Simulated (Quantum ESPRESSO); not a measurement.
# Magnetic state of RbCo2Se2 from several starts

A self-consistent run ends on one state, which hangs on the start. Several orders of RbCo2Se2 are started in Quantum ESPRESSO and their energies compared.

Main program and level: Quantum ESPRESSO 7.5; PBEsol; plane waves with GBRV 1.5 PBEsol potentials, no spin-orbit coupling.

Report form: the programs' logs are mostly left out.

### Step 1. The structure

Symmetry: I4/mmm, No. 139, tetragonal system. Conventional cell: a = 3.917 Å, b = 3.917 Å, c = 13.952 Å, α = 90.00°, β = 90.00°, γ = 90.00°. Rb has 8 Se at 3.52 Å and 4 Rb at 3.92 Å nearest. Nearest to Co lie 4 Se at 2.36 Å. Nearest to Se lie 4 Co at 2.36 Å and 4 Rb at 3.52 Å. Farther neighbours and most contacts between anions are not listed.

The cell comes from Materials Project 2023-11-01, a database of computed structures, and need not be the stable phase.

### Step 2. Run 1 (ferro ++)

The signs are those of the starting moments on the seeded atoms, the atoms that are given a moment.

pw.in reads:

```
&CONTROL
  calculation = 'scf'
  prefix = 'pwscf'
  outdir = './tmp'
  pseudo_dir = './pseudo'
  disk_io = 'nowf'
/
&SYSTEM
  ibrav = 0
  nat = 5
  ntyp = 3
  ecutwfc = 40
  ecutrho = 280
  nbnd = 40
  occupations = 'smearing'
  smearing = 'fd'
  degauss = 0.00367493
  nspin = 2
  starting_magnetization(1) = 0
  starting_magnetization(2) = 0.1765
  starting_magnetization(3) = 0
/
&ELECTRONS
  conv_thr = 1d-08
  electron_maxstep = 150
  mixing_beta = 0.3
/
ATOMIC_SPECIES
Rb     85.4678 rb_pbesol_v1.uspp.F.UPF
Co     58.9332 co_pbesol_v1.2.uspp.F.UPF
Se     78.9710 se_pbesol_v1.uspp.F.UPF
CELL_PARAMETERS angstrom
  -1.9587150000    1.9587150000    6.9761120000
   1.9587150000   -1.9587150000    6.9761120000
   1.9587150000    1.9587150000   -6.9761120000
ATOMIC_POSITIONS crystal
Rb      0.0000000000    0.0000000000    0.0000000000
Co      0.7500000000    0.2500000000    0.5000000000
Co      0.2500000000    0.7500000000    0.5000000000
Se      0.3440850000    0.3440850000    0.0000000000
Se      0.6559150000    0.6559150000    0.0000000000
K_POINTS automatic
8 8 8 0 0 0
```

Launch:

```console
$ OMP_NUM_THREADS=1 mpirun -n 4 pw.x -nk 4 -in pw.in > pw.out
```

Elapsed: 2.8 min, on 4 MPI ranks of AMD EPYC 7R13 (Zen 3), shared host; peak memory 0.97 GiB; 11 min of CPU time.

Spin moment in the atom's sphere by atom:

```
atom  spin moment in the atom's sphere (μB)
 Rb1                                   0.02
 Co2                                   1.06
 Co3                                   1.06
 Se4                                   0.04
 Se5                                   0.04
```

Numbers from this step:

* smearing term TS: 0.03142 eV
* magnetization: 2.39 μB
* absolute magnetization: 2.47 μB
* final state: ferromagnetic

### Step 3. Run 2, typed as antiferro q=(0,1/2,0) +−+−

This order needs a doubled cell of 10 atoms. The wavevector q is in fractions of the reciprocal vectors of the crystal's primitive cell, as the cells of these inputs are built from it; moments change sign between cells as cos(2π q·R).

pw.in reads:

```
&CONTROL
  calculation = 'scf'
  prefix = 'pwscf'
  outdir = './tmp'
  pseudo_dir = './pseudo'
  disk_io = 'nowf'
/
&SYSTEM
  ibrav = 0
  nat = 10
  ntyp = 4
  ecutwfc = 40
  ecutrho = 280
  nbnd = 70
  occupations = 'smearing'
  smearing = 'fd'
  degauss = 0.00367493
  nspin = 2
  starting_magnetization(1) = 0
  starting_magnetization(2) = 0.1765
  starting_magnetization(3) = -0.1765
  starting_magnetization(4) = 0
/
&ELECTRONS
  conv_thr = 2d-08
  electron_maxstep = 150
  mixing_beta = 0.3
/
ATOMIC_SPECIES
Rb     85.4678 rb_pbesol_v1.uspp.F.UPF
Co1    58.9332 co_pbesol_v1.2.uspp.F.UPF
Co2    58.9332 co_pbesol_v1.2.uspp.F.UPF
Se     78.9710 se_pbesol_v1.uspp.F.UPF
CELL_PARAMETERS angstrom
  -1.9587150000    1.9587150000    6.9761120000
   3.9174300000   -3.9174300000   13.9522240000
   1.9587150000    1.9587150000   -6.9761120000
ATOMIC_POSITIONS crystal
Rb      0.0000000000    0.0000000000    0.0000000000
Rb      0.0000000000    0.5000000000    0.0000000000
Co1     0.7500000000    0.1250000000    0.5000000000
Co2     0.7500000000    0.6250000000    0.5000000000
Co1     0.2500000000    0.3750000000    0.5000000000
Co2     0.2500000000    0.8750000000    0.5000000000
Se      0.3440850000    0.1720425000    0.0000000000
Se      0.3440850000    0.6720425000    0.0000000000
Se      0.6559150000    0.3279575000    0.0000000000
Se      0.6559150000    0.8279575000    0.0000000000
K_POINTS automatic
8 4 8 0 0 0
```

Elapsed: 14 min, on 4 MPI ranks; peak memory 2.4 GiB; 58 min of CPU time.

Spin moment in the atom's sphere by atom:

```
atom  spin moment in the atom's sphere (μB)
 Rb1                                   0.00
 Rb2                                   0.00
 Co3                                   1.12
 Co4                                  -1.12
 Co5                                   1.12
 Co6                                  -1.12
 Se7                                   0.04
 Se8                                  -0.04
 Se9                                   0.04
Se10                                  -0.04
```

Read from the output:

```yaml
smearing_term_ts: 0.1065 eV
magnetization: 0 μB
absolute_magnetization: 5.077 μB
final_state: antiferromagnetic
```

### Step 4. Run 3 (antiferro +−)

pw.in reads:

```
&CONTROL
  calculation = 'scf'
  prefix = 'pwscf'
  outdir = './tmp'
  pseudo_dir = './pseudo'
  disk_io = 'nowf'
/
&SYSTEM
  ibrav = 0
  nat = 5
  ntyp = 4
  ecutwfc = 40
  ecutrho = 280
  nbnd = 37
  occupations = 'smearing'
  smearing = 'fd'
  degauss = 0.00367493
  nspin = 2
  starting_magnetization(1) = 0
  starting_magnetization(2) = 0.1765
  starting_magnetization(3) = -0.1765
  starting_magnetization(4) = 0
/
&ELECTRONS
  conv_thr = 1d-08
  electron_maxstep = 150
  mixing_beta = 0.3
/
ATOMIC_SPECIES
Rb     85.4678 rb_pbesol_v1.uspp.F.UPF
Co1    58.9332 co_pbesol_v1.2.uspp.F.UPF
Co2    58.9332 co_pbesol_v1.2.uspp.F.UPF
Se     78.9710 se_pbesol_v1.uspp.F.UPF
CELL_PARAMETERS angstrom
  -1.9587150000    1.9587150000    6.9761120000
   1.9587150000   -1.9587150000    6.9761120000
   1.9587150000    1.9587150000   -6.9761120000
ATOMIC_POSITIONS crystal
Rb      0.0000000000    0.0000000000    0.0000000000
Co1     0.7500000000    0.2500000000    0.5000000000
Co2     0.2500000000    0.7500000000    0.5000000000
Se      0.3440850000    0.3440850000    0.0000000000
Se      0.6559150000    0.6559150000    0.0000000000
K_POINTS automatic
8 8 8 0 0 0
```

Elapsed: 3.9 min, on 4 MPI ranks; peak memory 1 GiB.

Spin moment in the atom's sphere by atom:

```
atom  spin moment in the atom's sphere (μB)
 Rb1                                  0.000
 Co2                                  0.238
 Co3                                 -0.238
 Se4                                  0.000
 Se5                                  0.000
```

Numbers from this step:

```yaml
smearing_term_ts: 0.07742 eV
magnetization: 0 μB
absolute_magnetization: 0.522 μB
final_state: antiferromagnetic
```

### Step 5. Run 4 (no spin polarisation)

pw.in reads:

```
&CONTROL
  calculation = 'scf'
  prefix = 'pwscf'
  outdir = './tmp'
  pseudo_dir = './pseudo'
  disk_io = 'nowf'
/
&SYSTEM
  ibrav = 0
  nat = 5
  ntyp = 3
  ecutwfc = 40
  ecutrho = 280
  nbnd = 37
  occupations = 'smearing'
  smearing = 'fd'
  degauss = 0.00367493
/
&ELECTRONS
  conv_thr = 1d-08
  electron_maxstep = 150
  mixing_beta = 0.3
/
ATOMIC_SPECIES
Rb     85.4678 rb_pbesol_v1.uspp.F.UPF
Co     58.9332 co_pbesol_v1.2.uspp.F.UPF
Se     78.9710 se_pbesol_v1.uspp.F.UPF
CELL_PARAMETERS angstrom
  -1.9587150000    1.9587150000    6.9761120000
   1.9587150000   -1.9587150000    6.9761120000
   1.9587150000    1.9587150000   -6.9761120000
ATOMIC_POSITIONS crystal
Rb      0.0000000000    0.0000000000    0.0000000000
Co      0.7500000000    0.2500000000    0.5000000000
Co      0.2500000000    0.7500000000    0.5000000000
Se      0.3440850000    0.3440850000    0.0000000000
Se      0.6559150000    0.6559150000    0.0000000000
K_POINTS automatic
8 8 8 0 0 0
```

Elapsed: 69 s, on 4 MPI ranks; peak memory 0.56 GiB; 4.6 min of CPU time.

This step gave:

* smearing term TS: 0.07875 eV
* final state: non-magnetic (no spin polarisation)

### Step 6. Energies of the orders

An order is kept where moments of 0.15 μB or more survive with the typed signs; meshes match where a doubled cell samples the same k points as the first cell.

Orders:

```
                     start        final state  typed order kept  energy over the lowest (meV a seeded atom)  largest site moment (μB)  net moment (μB a cell of the first run)  mesh matched  CPU time (s)
                  ferro ++      ferromagnetic               yes                                           0                     1.064                                     2.39           yes         664.8
antiferro q=(0,1/2,0) +-+-  antiferromagnetic               yes                                       46.36                      1.12                                 0.001369           yes          3475
              antiferro +-  antiferromagnetic               yes                                       86.72                    0.2385                                        0           yes         935.6
      no spin polarisation       non-magnetic                 -                                       86.74                         0                                        0           yes         276.9
```

### Step 7. The lowest state again, with its states saved

Changes to pw.in since step 5:

```diff
@@ -5,3 +5,3 @@
   pseudo_dir = './pseudo'
-  disk_io = 'nowf'
+  disk_io = 'low'
 /
@@ -9,2 +9,3 @@
   ibrav = 0
+  celldm(1) = 8
   nat = 5
@@ -13,3 +14,3 @@
   ecutrho = 280
-  nbnd = 37
+  nbnd = 44
   occupations = 'smearing'
@@ -17,2 +18,6 @@
   degauss = 0.00367493
+  nspin = 2
+  starting_magnetization(1) = 0
+  starting_magnetization(2) = 0.1765
+  starting_magnetization(3) = 0
 /
@@ -27,6 +32,6 @@
 Se     78.9710 se_pbesol_v1.uspp.F.UPF
-CELL_PARAMETERS angstrom
-  -1.9587150000    1.9587150000    6.9761120000
-   1.9587150000   -1.9587150000    6.9761120000
-   1.9587150000    1.9587150000   -6.9761120000
+CELL_PARAMETERS alat
+  -0.4626793632745    0.4626793632745    1.6478676368394
+   0.4626793632745   -0.4626793632745    1.6478676368394
+   0.4626793632745    0.4626793632745   -1.6478676368394
 ATOMIC_POSITIONS crystal
```

It took 2.8 min on 4 MPI ranks; peak memory 0.96 GiB; 11 min of CPU time.

Read from the output:

```
smearing term TS       : 0.03142 eV
magnetization          : 2.39 μB
absolute magnetization : 2.47 μB
final state            : ferromagnetic
largest moment         : 1.064 μB
```

### Step 8. Löwdin moments

projwfc.x projects the saved states on orthogonalised atomic orbitals of the pseudopotential files.

Wall time 3.5 s (4 MPI ranks); peak memory 0.48 GiB.

```
atom  moment in the sphere (μB)  Löwdin moment (μB)  Löwdin charge (e)
 Rb1                      0.020               0.069              9.112
 Co2                      1.064               1.088             17.485
 Co3                      1.064               1.088             17.485
 Se4                      0.043               0.086              5.348
 Se5                      0.043               0.086              5.348
```

### Step 9. Outcome

```json
{
  "lowest state found": "ferromagnetic (from ferro ++)",
  "largest site moment": "1.06 μB",
  "next state with moments": "antiferromagnetic, 46.4 meV a seeded atom higher",
  "state without moments": "86.7 meV a seeded atom higher"
}
```

The smearing terms TS of the orders run from 16 to 39 meV a seeded atom, so the differences would change at a smaller width: an order with a larger TS is lowered more by the smearing. The largest moment reads 1.06 μB in the sphere and 1.09 μB by Löwdin projection; a site moment hangs on how space is shared out. This is the lowest of 4 collinear or spinless starts, no proof of the ground state.

[Logs and program files are shortened in this print: banners, set-up blocks, solver, clock and traceback lines can be left out without a mark of their own.]

[Logs are printed without paths, hosts, clocks, repeated set-up lines and the standing remarks that a program may print on its own settings, such as how far it seeks lower states.]

[Hosts, paths, dates, database ids (printed as entryN), source tags and the programs' standing remarks are cut or masked in the printed files.]

[Where a cell is said to come from a database of computed structures, the database is the Materials Project.]
